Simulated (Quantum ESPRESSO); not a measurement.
# BaMn2P2: parallel and opposed starts, part 3 of 3

A self-consistent run ends on one state, which hangs on the start. Several orders of BaMn2P2 are started in Quantum ESPRESSO and their energies compared.

Quantum ESPRESSO 7.5; PBEsol; plane waves with GBRV 1.5 PBEsol potentials, no spin-orbit coupling.

So far, largest spin moment in the atom's sphere (μB): step 2 (run 1 (ferro ++)) 2.48; step 3 (antiferromagnetic, Kohn–Sham states 34, start moments [0.0 …) 3.28; step 6 (antiferromagnetic, start moments [0.0, 3.5, -3.5, 0.0, 0.0] μB) 3.28.

### 7. Löwdin moments

Level of this step: PBEsol; plane waves with GBRV 1.5 PBEsol potentials, no spin-orbit coupling, projections on orthogonalised atomic orbitals (Quantum ESPRESSO).

projwfc.x projects the saved states on orthogonalised atomic orbitals of the pseudopotential files.

The program printed:

```text
[banner, memory and clock lines left out]
Program PROJWFC v.7.5 starts

     [... lines left out ...]
     IMPORTANT: XC functional enforced from input :
     Exchange-correlation= PBESOL
                           (   1   4  10   8   0   0   0)
     Any further DFT definition will be discarded
     Please, verify this is what you really want

     G-vector sticks info

     Check: negative core charge=   -0.000025

     negative rho (up, down):  4.406E-02 4.406E-02

     Gaussian broadening (read from input): ngauss,degauss=   0    0.010000

     Calling projwave ....

  Problem Sizes
  natomwfc =           47
  nbnd     =           38
  nkstot   =          204
  npwx     =         3093
  nkb      =           97

     Atomic states used for projection
     (read from pseudopotential files):

     state #   1: atom   1 (Ba ), wfc  1 (l=0 m= 1)
     state #   2: atom   1 (Ba ), wfc  2 (l=1 m= 1)
     state #   3: atom   1 (Ba ), wfc  2 (l=1 m= 2)
     state #   4: atom   1 (Ba ), wfc  2 (l=1 m= 3)
     state #   5: atom   1 (Ba ), wfc  3 (l=2 m= 1)
     state #   6: atom   1 (Ba ), wfc  3 (l=2 m= 2)
     state #   7: atom   1 (Ba ), wfc  3 (l=2 m= 3)
     state #   8: atom   1 (Ba ), wfc  3 (l=2 m= 4)
     state #   9: atom   1 (Ba ), wfc  3 (l=2 m= 5)
     state #  10: atom   1 (Ba ), wfc  4 (l=0 m= 1)
     state #  11: atom   1 (Ba ), wfc  5 (l=1 m= 1)
     state #  12: atom   1 (Ba ), wfc  5 (l=1 m= 2)
     state #  13: atom   1 (Ba ), wfc  5 (l=1 m= 3)
     state #  14: atom   2 (Mn1), wfc  1 (l=0 m= 1)
     state #  15: atom   2 (Mn1), wfc  2 (l=1 m= 1)
     state #  16: atom   2 (Mn1), wfc  2 (l=1 m= 2)
     state #  17: atom   2 (Mn1), wfc  2 (l=1 m= 3)
     state #  18: atom   2 (Mn1), wfc  3 (l=0 m= 1)
     state #  19: atom   2 (Mn1), wfc  4 (l=2 m= 1)
     state #  20: atom   2 (Mn1), wfc  4 (l=2 m= 2)
     state #  21: atom   2 (Mn1), wfc  4 (l=2 m= 3)
     state #  22: atom   2 (Mn1), wfc  4 (l=2 m= 4)
     state #  23: atom   2 (Mn1), wfc  4 (l=2 m= 5)
     state #  24: atom   2 (Mn1), wfc  5 (l=1 m= 1)
     state #  25: atom   2 (Mn1), wfc  5 (l=1 m= 2)
     state #  26: atom   2 (Mn1), wfc  5 (l=1 m= 3)
     state #  27: atom   3 (Mn2), wfc  1 (l=0 m= 1)
     state #  28: atom   3 (Mn2), wfc  2 (l=1 m= 1)
     state #  29: atom   3 (Mn2), wfc  2 (l=1 m= 2)
     state #  30: atom   3 (Mn2), wfc  2 (l=1 m= 3)
     state #  31: atom   3 (Mn2), wfc  3 (l=0 m= 1)
     state #  32: atom   3 (Mn2), wfc  4 (l=2 m= 1)
     state #  33: atom   3 (Mn2), wfc  4 (l=2 m= 2)
     state #  34: atom   3 (Mn2), wfc  4 (l=2 m= 3)
     state #  35: atom   3 (Mn2), wfc  4 (l=2 m= 4)
     state #  36: atom   3 (Mn2), wfc  4 (l=2 m= 5)
     state #  37: atom   3 (Mn2), wfc  5 (l=1 m= 1)
     state #  38: atom   3 (Mn2), wfc  5 (l=1 m= 2)
     state #  39: atom   3 (Mn2), wfc  5 (l=1 m= 3)
     state #  40: atom   4 (P  ), wfc  1 (l=0 m= 1)
     state #  41: atom   4 (P  ), wfc  2 (l=1 m= 1)
     state #  42: atom   4 (P  ), wfc  2 (l=1 m= 2)
     state #  43: atom   4 (P  ), wfc  2 (l=1 m= 3)
     state #  44: atom   5 (P  ), wfc  1 (l=0 m= 1)
     state #  45: atom   5 (P  ), wfc  2 (l=1 m= 1)
     state #  46: atom   5 (P  ), wfc  2 (l=1 m= 2)
     state #  47: atom   5 (P  ), wfc  2 (l=1 m= 3)

 [... projections of the bands left out ...]

Lowdin Charges:

     Atom #   1: total charge =  10.0233, s =  2.1044, p =  6.6033, d =  1.3156,
                 spin up      =   5.0117, s =  1.0522,
                 spin up      =   5.0117, p =  3.3017, pz=  1.0930, px=  1.1043, py=  1.1043,
                 spin up      =   5.0117, d =  0.6578, dz2=  0.1117, dxz=  0.1517, dyz=  0.1517, dx2-y2=  0.0853, dxy=  0.1573,
                 spin down    =   5.0117, s =  1.0522,
                 spin down    =   5.0117, p =  3.3017, pz=  1.0930, px=  1.1043, py=  1.1043,
                 spin down    =   5.0117, d =  0.6578, dz2=  0.1117, dxz=  0.1517, dyz=  0.1517, dx2-y2=  0.0853, dxy=  0.1573,
                 polarization =  -0.0000, s = -0.0000, p = -0.0000, d = -0.0000,
     Atom #   2: total charge =  15.2318, s =  2.3749, p =  7.2591, d =  5.5978,
                 spin up      =   9.4822, s =  1.2202,
                 spin up      =   9.4822, p =  3.6965, pz=  1.2292, px=  1.2336, py=  1.2336,
                 spin up      =   9.4822, d =  4.5656, dz2=  0.9327, dxz=  0.9094, dyz=  0.9094, dx2-y2=  0.9298, dxy=  0.8843,
                 spin down    =   5.7496, s =  1.1547,
                 spin down    =   5.7496, p =  3.5626, pz=  1.1828, px=  1.1899, py=  1.1899,
                 spin down    =   5.7496, d =  1.0323, dz2=  0.1514, dxz=  0.2171, dyz=  0.2171, dx2-y2=  0.2051, dxy=  0.2417,
                 polarization =   3.7326, s =  0.0655, p =  0.1338, d =  3.5333,
     Atom #   3: total charge =  15.2318, s =  2.3749, p =  7.2591, d =  5.5978,
                 spin up      =   5.7496, s =  1.1547,
                 spin up      =   5.7496, p =  3.5626, pz=  1.1828, px=  1.1899, py=  1.1899,
                 spin up      =   5.7496, d =  1.0323, dz2=  0.1514, dxz=  0.2171, dyz=  0.2171, dx2-y2=  0.2051, dxy=  0.2417,
                 spin down    =   9.4822, s =  1.2202,
                 spin down    =   9.4822, p =  3.6965, pz=  1.2292, px=  1.2336, py=  1.2336,
                 spin down    =   9.4822, d =  4.5656, dz2=  0.9327, dxz=  0.9094, dyz=  0.9094, dx2-y2=  0.9298, dxy=  0.8843,
                 polarization =  -3.7326, s = -0.0655, p = -0.1338, d = -3.5333,
     Atom #   4: total charge =   4.6993, s =  1.2500, p =  3.4494, d =  0.0000,
                 spin up      =   2.3497, s =  0.6250,
                 spin up      =   2.3497, p =  1.7247, pz=  0.5879, px=  0.6002, py=  0.5366,
                 spin up      =   2.3497, d =  0.0000, dz2=  0.0000, dxz=  0.0000, dyz=  0.0000, dx2-y2=  0.0000, dxy=  0.0000,
                 spin down    =   2.3497, s =  0.6250,
                 spin down    =   2.3497, p =  1.7247, pz=  0.5879, px=  0.5366, py=  0.6002,
                 spin down    =   2.3497, d =  0.0000, dz2=  0.0000, dxz=  0.0000, dyz=  0.0000, dx2-y2=  0.0000, dxy=  0.0000,
                 polarization =  -0.0000, s = -0.0000, p = -0.0000, d =  0.0000,
     Atom #   5: total charge =   4.6993, s =  1.2500, p =  3.4494, d =  0.0000,
                 spin up      =   2.3497, s =  0.6250,
                 spin up      =   2.3497, p =  1.7247, pz=  0.5879, px=  0.5366, py=  0.6002,
                 spin up      =   2.3497, d =  0.0000, dz2=  0.0000, dxz=  0.0000, dyz=  0.0000, dx2-y2=  0.0000, dxy=  0.0000,
                 spin down    =   2.3497, s =  0.6250,
                 spin down    =   2.3497, p =  1.7247, pz=  0.5879, px=  0.6002, py=  0.5366,
                 spin down    =   2.3497, d =  0.0000, dz2=  0.0000, dxz=  0.0000, dyz=  0.0000, dx2-y2=  0.0000, dxy=  0.0000,
                 polarization =  -0.0000, s = -0.0000, p = -0.0000, d =  0.0000,
     Spilling Parameter:   0.0023
```

Elapsed: 4.2 s, on 4 MPI ranks of Arm Neoverse V2, shared host; peak memory 0.44 GiB; 18 s of CPU time.

| atom | moment in the sphere (μB) | Löwdin moment (μB) | Löwdin charge (e) |
| --- | --- | --- | --- |
| Ba1 | 0.000 | 0.000 | 10.023 |
| Mn2 | 3.280 | 3.733 | 15.232 |
| Mn3 | -3.280 | -3.733 | 15.232 |
| P4 | 0.000 | 0.000 | 4.699 |
| P5 | 0.000 | 0.000 | 4.699 |

### 8. Summary of results

```json
{"lowest state found": "antiferromagnetic (from antiferro +-)", "largest site moment": "3.28 μB", "next state with moments": "ferromagnetic, 358 meV a seeded atom higher", "state without moments": "722 meV a seeded atom higher"}
```

What this shows: The largest moment reads 3.28 μB in the sphere and 3.73 μB by Löwdin projection; a site moment hangs on how space is shared out. This is the lowest of 3 collinear or spinless starts, no proof of the ground state. A computed site moment is spin alone and hangs on the region that is counted: the program's spheres do not touch and miss the tail of the moment. Measured moments hold any orbital part as well, and belong to the order of the sample, which need not be the order of this run.

Calculation against experiment:

| quantity | measured | in the sphere | Löwdin |
| --- | --- | --- | --- |
| moment (Mn) (μB) | 4.2 | 3.28 (-21.9 %) | 3.73 (-11.1 %) |

Measured values from arxiv:0907.4094 (2009).

**Verdict.** For the moment, of the levels listed nearest comes Löwdin (-11.1 %) and farthest in the sphere (-21.9 %). No cell relaxation is part of this session.

[Logs and program files are shortened in this print: banners, set-up blocks, solver, clock and traceback lines can be left out without a mark of their own.]

[Logs are printed without paths, hosts, clocks, repeated set-up lines and the standing remarks that a program may print on its own settings, such as how far it seeks lower states.]

[Hosts, paths, dates, database ids (printed as entryN), source tags and the programs' standing remarks are cut or masked in the printed files.]

[Where a cell is said to come from a database of computed structures, the database is the Materials Project.]
